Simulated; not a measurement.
# N_i (9-fold void) in Be3N2 (P6_3/mmc), charge +1, part 2 of 2

Aim: the structure, spin and electronic states of N_i (9-fold void) in Be3N2 (P6_3/mmc) with charge +1. The model is a cell of 120 host atoms with 1 N put in.

Plane-wave PAW DFT, PBEsol; relaxation and single points of a defect supercell at fixed charge in a uniform background.

So far: Starting point; Relaxation, PBEsol.

## Step 2: Relaxation, PBEsol (continued)

Level of this step: plane-wave PAW DFT, PBEsol; relaxation of all atoms of a defect supercell at fixed charge in a uniform background.

The steps of the relaxation:

```csv
step,energy less that of the first step (eV),largest force component (eV/Å)
1,0.0000,4.1213
2,-3.1331,2.9307
3,-5.3005,1.8427
4,-6.2326,1.8487
5,-6.7441,2.3794
6,-7.5228,1.2953
7,-8.1087,1.2813
8,-8.7444,1.1875
9,-9.1005,0.4186
10,-9.1575,0.5554
11,-9.2150,1.6241
12,-9.2553,0.3306
13,-9.2846,0.1067
14,-9.2859,0.2171
15,-9.2929,0.0892
16,-9.2936,0.0925
17,-9.2948,0.0539
18,-9.2950,0.0430
19,-9.2951,0.0103
20,-9.2951,0.0103
```

The atoms that moved most (Å, from the sites as typed, ahead of the random displacement, the mean shift of all atoms taken out):

```csv
atom,dx,dy,dz,length
N121,0.264,1.208,-0.413,1.304
N89,-0.124,0.475,-0.377,0.619
Be78,-0.113,0.257,0.338,0.439
Be107,0.148,-0.246,-0.289,0.408
Be76,-0.092,-0.068,-0.384,0.401
Be68,0.032,-0.110,0.308,0.329
Be65,0.014,0.115,-0.268,0.292
Be75,0.002,-0.003,0.244,0.244
```

The largest force component ends at 0.0103 eV/Å, within the tolerance of 0.02 eV/Å. The energy fell by 9.30 eV, counted from the randomly displaced start.

Neighbours of N121 at the end:

```csv
atom,distance (Å)
N89,1.267
Be68,1.605
Be107,1.614
Be76,2.001
Be78,2.356
Be65,2.431
N118,2.547
N110,2.551
```

Among the atoms that came to bonding distance: N89–N121 1.27 Å (from 1.84).

## Step 3: Single point on the relaxed structure

Defect states can disperse in a cell of this size, so the energy is taken again at a 2×2×2 shifted mesh, on the relaxed structure. This run also reports how far each state near the gap is spread.

The sampling is now a 2×2×2 shifted mesh.

qp1.point/input.yaml

```yaml
crystal:
  checkpoint: "../qp1.relax_smeared.run"
  host: checkpoint
total_charge: 1
basis:
  ecutwfc: 420
  xc_grid: 2
hamiltonian:
  xc: pbesol
kpoints:
  mp_grid: { grid: [2, 2, 2], shift: [0.5, 0.5, 0.5] }
scf:
  occupations: { method: fermi_dirac, width: 0.01 }
  max_iter: 100
output:
  forces: true
  eigenvalues: true
  charged_corrections:
    epsilon: [4.54, 4.54, 5.47]
    static_epsilon: [11.71, 11.71, 32.82]
    defect_position: [0.5, 0.833333, 0.835757]
  eigenstates: { localisation: true }
  populations: true
checkpoint:
  read: "../qp1.relax_smeared.run"
  write: "../qp1.point.run"
  compress: false
  write_wavefunctions: false
  write_every: 100000
```

Run with:

```console
$ dft run input.yaml --threads 4 --pin off --max-ram 7536MiB --backend cpu --events-out ev --progress --plain --runs-dir out
```

Numbers of over 12 decimals in the logs are rounded to 6 here.

Output:

```text
[...]
crystal.checkpoint: the structure is that of <dir>, a `relax` run, at its step 20: its result, under pbesol at a charge of 1 e; 121 atoms read, 0 with a starting moment; crystal.structure_sha256 for this input is
[...]
Crystal: 121 atoms, lattice volume = 812.349 Å³
Basis set: ecut = 420 eV, 15933 PW (Γ), exchange–correlation on 144×144×144 points (8 copies of the dense FFT grid, shifted against one another)
Bands: 315, of which v1, the nominal top of the filled ones, is band 194 counted from 1 (193 counted from 0)
Symmetry: 1 space group operations
[...]
k-points: 4 of 8 (time reversal used)
[...]
SCF iter   6: F=-25189.088606 eV  HF=-25189.088606 eV  |F-HF|=1.35e-9  |Δ(HF+E_count)|=   6.13e-9  Δρ=3.62e-7  dr2=1.74e-9  ethr=5.64e-12  ⟨swp⟩=12.0  Hψ=6637  notcnv=0
SCF 1 converged in 6 iterations: F = -25189.088606 eV  dr2 = 1.74e-9
[...]
SCF converged after 6 iterations
Free energy (F): -25189.088606 eV
[...]
Internal energy: -25189.088606 eV  (E = F + TS)
E sigma→0 (E₀):  -25189.088606 eV
Fermi energy:    9.115337 eV
[...]
--- Forces (eV/Å), atoms counted from 1 ---
  atom   1  Be     0.00023895    -0.00135162     0.00028001
  atom   2  Be    -0.00077659    -0.00482934    -0.00004339
  [... 36 atoms left out ...]
  atom  39  Be    -0.00046295     0.00292956     0.00104998
  [... 8 atoms left out ...]
  atom  48  Be     0.00318334    -0.00658549     0.00355202
  [... 2 atoms left out ...]
  atom  51  N     -0.00259067     0.00111691    -0.00420756
  [... 8 atoms left out ...]
  atom  60  N     -0.00796204    -0.00824907    -0.00458450
  [... 7 atoms left out ...]
  atom  68  Be     0.00432709     0.00819415    -0.00097091
  [... 7 atoms left out ...]
  atom  76  Be    -0.00221591    -0.00481282    -0.00261993
  [... 20 atoms left out ...]
  atom  97  Be     0.00105669     0.00352593     0.00067523
  [... 9 atoms left out ...]
  atom 107  Be     0.01096157    -0.00670296    -0.00970603
  [... 10 atoms left out ...]
  atom 118  N      0.00482437     0.00774370    -0.00531269
  [... 2 atoms left out ...]
  atom 121  N     -0.02594047     0.00706598     0.01032673
  max |Σ_I F_I| component: 2.31e-5 eV/Å
[...]
F Makov-Payne    = n/a  (the rows are of the electrons' constant alone; dft place-levels tells what screens the charge)
[...]
--- Band table (eV) ---
[...]
[... further k-points left out ...]
--- Löwdin populations: 121 sites ---
  site symbol       q [e]
     0     Be      0.5196
     1     Be      0.5198
  [... 36 atoms left out ...]
    38     Be      0.5160
  [... 8 atoms left out ...]
    47     Be      0.5139
  [... 2 atoms left out ...]
    50      N      6.7884
  [... 8 atoms left out ...]
    59      N      6.8159
  [... 7 atoms left out ...]
    67     Be      0.5096
  [... 7 atoms left out ...]
    75     Be      0.4892
  [... 20 atoms left out ...]
    96     Be      0.5148
  [... 9 atoms left out ...]
   106     Be      0.4991
  [... 10 atoms left out ...]
   117      N      6.8713
  [... 2 atoms left out ...]
   120      N      5.7574
  spilling = 0.048338 (of n_electrons = 388.000000)
```

It took 65 s on 4 threads of Intel Xeon Platinum 8488C (Sapphire Rapids), shared host; peak memory 4.8 GiB; 4.1 min of CPU time.

Under PBEsol at a 2×2×2 shifted mesh the largest force component on this structure is 0.04 eV/Å.

States next to the filling edge at the first k-point, on the run's own zero (eigenstates.tsv). The participation number counts the atoms that a state is spread over, of 121; bands count from 0.

```csv
spin,band,energy (eV),occupation,participation,largest share on,share
both,188,7.392,2.00,46.8,N119,0.06
both,189,7.470,2.00,51.3,N56,0.06
both,190,7.506,2.00,50.2,N86,0.05
both,191,7.550,2.00,49.5,N87,0.06
both,192,7.804,2.00,47.6,N115,0.05
both,193,8.668,2.00,6.8,N89,0.26
both,194,9.577,0.00,4.7,N121,0.32
both,195,12.307,0.00,93.6,Be16,0.02
both,196,12.444,0.00,88.6,Be44,0.02
both,197,12.540,0.00,79.6,Be17,0.03
both,198,12.980,0.00,81.3,Be16,0.04
```

Under PBEsol at the first k-point of a 2×2×2 shifted mesh, the highest filled state is spread over 7 of 121 atoms, and the lowest empty one, 0.91 eV above it, is spread over 5 of 121 atoms.

Löwdin populations of the atoms near the centre, and their excess over far atoms of the same element, which can also hold differences between inequivalent host sites (the log counts sites from 0):

```csv
atom,distance from the centre (Å),electrons,excess
N121,1.30,5.757,-1.065
Be48,1.81,0.514,-0.004
N60,1.83,6.816,-0.007
Be39,1.83,0.516,-0.002
Be97,1.90,0.515,-0.003
Be68,1.90,0.510,-0.009
N118,1.97,6.871,0.049
Be107,2.01,0.499,-0.019
```

From the caveats of place-levels on the PBEsol run of this state at a 2×2×2 shifted mesh, each cut to its opening words:

- charge +1: the far atoms show a dipole or second moment of the defect's charge, for which the correction takes or leaves out 0.984 eV: further moments aren't read, and [...]
- charge +1: its displacements don't fall off away from the defect: farther atoms stand 0.063 Å off the host's places

## Step 4: Outcome

```yaml
charge: +1
total_moment: none, the run has no spin polarisation
energy_gained_in_the_first_finished_relaxation_of_this_state_as_set_up: 9.30 eV, from the start as set up
largest_displacement_from_the_places_given_at_the_start: 1.30 Å
neighbours_of_n121: N 1.27, Be 1.60, Be 1.61, Be 2.00, Be 2.36, Be 2.43 Å
correction_by_place_levels_image_charge_and_alignment_pbesol: 0.44 eV
highest_filled_state_at_the_first_k_point: spread over 7 of 121 atoms
lowest_empty_state_at_the_first_k_point: 0.91 eV above it, spread over 5 of 121 atoms
```

What this shows: At charge +1 the cell relaxes by 9.30 eV from its start (a figure that depends in part on that start) in its first finished relaxation; after the last one (PBEsol) atoms stand up to 1.30 Å from the places given at the start; at the first k-point the highest filled state is spread over 7 of 121 atoms and the lowest empty one lies 0.91 eV above it. place-levels (PBEsol) holds charge +1 at 0 μB (lowest) and 2 μB (0.29 eV over the lowest), and puts (+1/0) at 0.95 eV above the valence top, with a gap of 3.25 eV. The energy fell by 9.295 eV from the randomly displaced start; against the sites as typed, N121 ends farthest off, by 1.30 Å, once the mean shift is taken out. N121 ends 1.30 Å from where it was put, so the defect's name tells the start alone. Against a neutral run at the same places, place-levels reads the difference in charge as narrow (1.20 Å where it is widest against the cell, wide from 1.47 Å); the carrier so read can be that of either run. Fixed occupations did not converge here, and a width of 0.01 eV did. Limits: PBEsol makes the gap too small and tends to spread out bound carriers.

[Logs are printed without paths, hosts, clocks, repeated set-up lines and the standing remarks that a program may print on its own settings, such as how far it seeks lower states.]

[Hosts, paths, dates, database ids (printed as entryN), source tags and the programs' standing remarks are cut or masked in the printed files.]

[A defect's name tells the site on which it was built; relaxed atoms can leave that site.]

[For some hosts the program warned that the k-mesh of the response run may be too coarse for force constants and the static dielectric constant; such warnings are not shown here.]
